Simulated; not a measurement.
# GdRuC2: which magnetic order is lowest, part 2 of 2

Wanted: the moments of GdRuC2 and the energy of each order that was tried.

Plane-wave spin-polarised DFT; first run at PBEsol with U = 6 eV on Gd f; each input names its own settings.

So far, largest site moment (μB): step 2 (order 1, typed as ferro ++) 6.98; step 3 (order 2, typed as antiferro +−) 6.96; step 4 (order 3, typed as antiferro q=(1/2,1/2,0) +−−+) 6.96.

In doubt: couplings from runs with rigid moments are approximate, which bears on exchange couplings and what follows from them.

### 5. Order 4, typed as antiferro q=(1/2,1/2,1/2) +−+−

Level of this step: PBEsol with U = 6 eV on Gd f; plane-wave spin-polarised DFT, collinear, default PAW files, self-consistent single point.

A self-consistent run from these starting moments shows which magnetic state they lead to.

The cell is doubled to 16 atoms to hold this order.

This run holds the same structure in another cell (c 5.200 → 7.310 Å, α 90.0 → 72.6°, β 90.0 → 45.3°).

Input file input.yaml:

```yaml
crystal:
  lattice:
    - [4.3673485516, -9.30240394, 0.0]
    - [4.3673485516, 0.0, 0.0]
    - [2.1836742758, -4.65120197, 5.1995430859]
  atoms:
    - { symbol: Gd, position: [0.5579743, 0.8170257, 0.25], spin: 7.0 }
    - { symbol: Gd, position: [0.0579743, 0.8170257, 0.25], spin: -7.0 }
    - { symbol: Gd, position: [0.9420257, 0.1829743, 0.75], spin: 7.0 }
    - { symbol: Gd, position: [0.4420257, 0.1829743, 0.75], spin: -7.0 }
    - { symbol: Ru, position: [0.0, 0.5, 0.0] }
    - { symbol: Ru, position: [0.5, 0.5, 0.0] }
    - { symbol: Ru, position: [0.75, 0.5, 0.5] }
    - { symbol: Ru, position: [0.25, 0.5, 0.5] }
    - { symbol: C, position: [0.71000545, 0.75792207, 0.75] }
    - { symbol: C, position: [0.21000545, 0.75792207, 0.75] }
    - { symbol: C, position: [0.78999455, 0.92793297, 0.25] }
    - { symbol: C, position: [0.28999455, 0.92793297, 0.25] }
    - { symbol: C, position: [0.78999455, 0.24207793, 0.25] }
    - { symbol: C, position: [0.28999455, 0.24207793, 0.25] }
    - { symbol: C, position: [0.71000545, 0.07206703, 0.75] }
    - { symbol: C, position: [0.21000545, 0.07206703, 0.75] }
magnetization:
  spin_polarized: true
kpoints:
  mp_grid: { grid: [9, 9, 9] }
hamiltonian:
  xc: pbesol
  hubbard:
    sites: [{ species: Gd, l: f, u_eff: 6.0 }]
    projectors: ortho-atomic
scf:
  occupations: { method: fermi_dirac, width: 0.05 }
  lower_state_search: "off"
checkpoint:
  write: ground.run
  compress: false
  write_wavefunctions: false
  write_every: 100000
```

On the command line:

```sh
$ dft run input.yaml --threads 4 --pin off --max-ram 8192MiB --backend cpu --events-out ev --progress --plain --runs-dir out
```

Numbers of over 12 decimals in the logs are rounded to 6 here.

Output:

```text
[...]
Crystal: 16 atoms, lattice volume = 211.241 Å³
Basis set: ecut = 420 eV, 4113 PW (Γ)
Bands: 118, of which v1, the nominal top of the filled ones, is band 84 counted from 1 (83 counted from 0)
Symmetry: 4 space group operations
[...]
k-points: 205 of 729
[...]
Starting moments: Σ|m| = 28 μB on 4 of 16 sites
[...]
Free energy (F): -62154.217300 eV
[...]
Internal energy: -62154.123235 eV  (E = F + TS)
E sigma→0 (E₀):  -62154.170268 eV
Entropy (-TS):   -0.094065 eV (-5.879 meV/atom)
Fermi energy:    16.251725 eV
[...]
Occupation matrices written to <dir>
[key lines of the parts left out:]
SCF converged after 14 iterations
Magnetization: 0.0000 μB (84.0000 up, 84.0000 down)
```

Run time: 1.7 min. Hardware: 4 threads of Intel Xeon at 2.60GHz (Ice Lake), shared host; peak memory 6.4 GiB.

The run ends antiferromagnetic, with moments up to 6.96 μB, 1.68 meV an atom above the first run in free energy.

### 6. Run 5 (antiferro q=(1/2,1/2,0) +−+−)

The density is converged from the given moments; the state reached depends on that start.

The cell is doubled to 16 atoms to hold this order.

input.yaml, the sections that differ from step 5:

```yaml
crystal:
  lattice:
    - [4.3673485516, -9.30240394, 0.0]
    - [4.3673485516, 0.0, 0.0]
    - [0.0, 0.0, 5.1995430859]
  atoms:
    - { symbol: Gd, position: [0.6829743, 0.8170257, 0.25], spin: 7.0 }
    - { symbol: Gd, position: [0.1829743, 0.8170257, 0.25], spin: -7.0 }
    - { symbol: Gd, position: [0.3170257, 0.1829743, 0.75], spin: 7.0 }
    - { symbol: Gd, position: [0.8170257, 0.1829743, 0.75], spin: -7.0 }
    - { symbol: Ru, position: [0.0, 0.5, 0.0] }
    - { symbol: Ru, position: [0.5, 0.5, 0.0] }
    - { symbol: Ru, position: [0.0, 0.5, 0.5] }
    - { symbol: Ru, position: [0.5, 0.5, 0.5] }
    - { symbol: C, position: [0.08500545, 0.75792207, 0.75] }
    - { symbol: C, position: [0.58500545, 0.75792207, 0.75] }
    - { symbol: C, position: [0.91499455, 0.92793297, 0.25] }
    - { symbol: C, position: [0.41499455, 0.92793297, 0.25] }
    - { symbol: C, position: [0.91499455, 0.24207793, 0.25] }
    - { symbol: C, position: [0.41499455, 0.24207793, 0.25] }
    - { symbol: C, position: [0.08500545, 0.07206703, 0.75] }
    - { symbol: C, position: [0.58500545, 0.07206703, 0.75] }
kpoints:
  mp_grid: { grid: [5, 10, 8] }
# magnetization, hamiltonian, scf, checkpoint: as in step 5
```

Output:

```text
[...]
Crystal: 16 atoms, lattice volume = 211.241 Å³
Basis set: ecut = 420 eV, 4133 PW (Γ)
Bands: 118, of which v1, the nominal top of the filled ones, is band 84 counted from 1 (83 counted from 0)
Symmetry: 8 space group operations
[...]
k-points: 90 of 400
[...]
Starting moments: Σ|m| = 28 μB on 4 of 16 sites
[...]
Free energy (F): -62154.226978 eV
[...]
Internal energy: -62154.140682 eV  (E = F + TS)
E sigma→0 (E₀):  -62154.183830 eV
Entropy (-TS):   -0.086297 eV (-5.394 meV/atom)
Fermi energy:    16.252633 eV
[...]
Occupation matrices written to <dir>
[key lines of the parts left out:]
SCF converged after 15 iterations
Magnetization: 0.0000 μB (84.0000 up, 84.0000 down)
```

Run time: 47 s. Hardware: 4 threads; peak memory 3.6 GiB.

The run ends antiferromagnetic, with moments up to 6.97 μB, 1.08 meV an atom above the first run in free energy.

### 7. The states side by side

Lowest of the starts tried; no proof of the ground state. Ranking, by row:

```tsv
typed order	final state	order kept	energy over the lowest (meV an atom)	energy (meV a magnetic atom)	largest moment (μB)	net moment (μB a cell)	atoms
ferro ++	ferromagnetic	yes	0	0	6.975	13.96	8
antiferro q=(1/2,1/2,0) +-+-	antiferromagnetic	yes	1.078	4.312	6.967	0	16
antiferro q=(1/2,1/2,1/2) +-+-	antiferromagnetic	yes	1.683	6.732	6.965	0	16
antiferro q=(1/2,1/2,0) +--+	antiferromagnetic	yes	1.692	6.768	6.964	0	16
antiferro +-	antiferromagnetic	yes	2.09	8.361	6.962	0	8
```

### 8. Do the couplings give these energies?

Couplings from a run on the lowest state (rigid moments), the nearest shells, then any above a tenth of the largest J:

```tsv
pair	distance (Å)	mean J (meV)	range within the shell (meV)
Gd–Gd	3.62	0.332	0
Gd–Gd	4.28	0.214	0
Gd–Gd	4.37	0.146	0
Gd–Gd	5.14	0.133	0
Gd–Gd	5.20	-0.0599	0
Gd–Gd	6.12	0.179	0
Gd–Gd	6.45	0.180	0
Gd–Gd	6.79	0.0426	0
Gd–Gd	7.16	0.0463	0
```

With E = −Σ J e·e over ordered pairs, summed pair by pair out to 11.60 Å, the orders cost (meV a magnetic atom):

```tsv
typed order	self-consistent	from the couplings
ferro ++	0.0	0.0
antiferro q=(1/2,1/2,0) +-+-	4.3	3.8
antiferro q=(1/2,1/2,1/2) +-+-	6.7	4.3
antiferro q=(1/2,1/2,0) +--+	6.8	4.0
antiferro +-	8.4	6.2
```

### 9. What came out

| Property | Result |
| --- | --- |
| lowest state found | ferromagnetic (typed ferro ++) |
| largest site moment in that state | 6.98 μB |
| net moment a cell in that state | 14.0 μB |
| next state | antiferromagnetic, 4.31 meV a magnetic atom higher |

Of the runs that finished, the ferromagnetic state from the start «ferro ++» lies lowest, with moments up to 6.98 μB, 4.3 meV a magnetic atom below the next, an antiferromagnetic state. The moments on Gd change by no more than 1 % between the orders, so they keep their size. The couplings rank the orders otherwise than the self-consistent runs; why was not tested.

What this leaves open: The k meshes of the cells are not all equivalent, which blurs small differences. Only free energies at a smearing of 0.05 eV are compared; with states at the Fermi level the differences shift at zero width. Only 5 distinct end states were reached, which is no proof of the ground state: further patterns and wavevectors are not in the ranking. The cell is a computed entry of a database, at its computed volume; whether it is the phase that this substance takes at low temperature was not checked, so the results belong to this structure alone. The program's own search for lower states was off in the run that this rests on. The 4f shell is half filled, so it carries no orbital moment to first order.

[Logs and program files are shortened in this print: banners, set-up blocks, solver, clock and traceback lines can be left out without a mark of their own.]

[Logs are printed without paths, hosts, clocks, repeated set-up lines and the standing remarks that a program may print on its own settings, such as how far it seeks lower states.]

[Hosts, paths, dates, database ids (printed as entryN), source tags and the programs' standing remarks are cut or masked in the printed files.]

[Where a cell is said to come from a database of computed structures, the database is the Materials Project.]
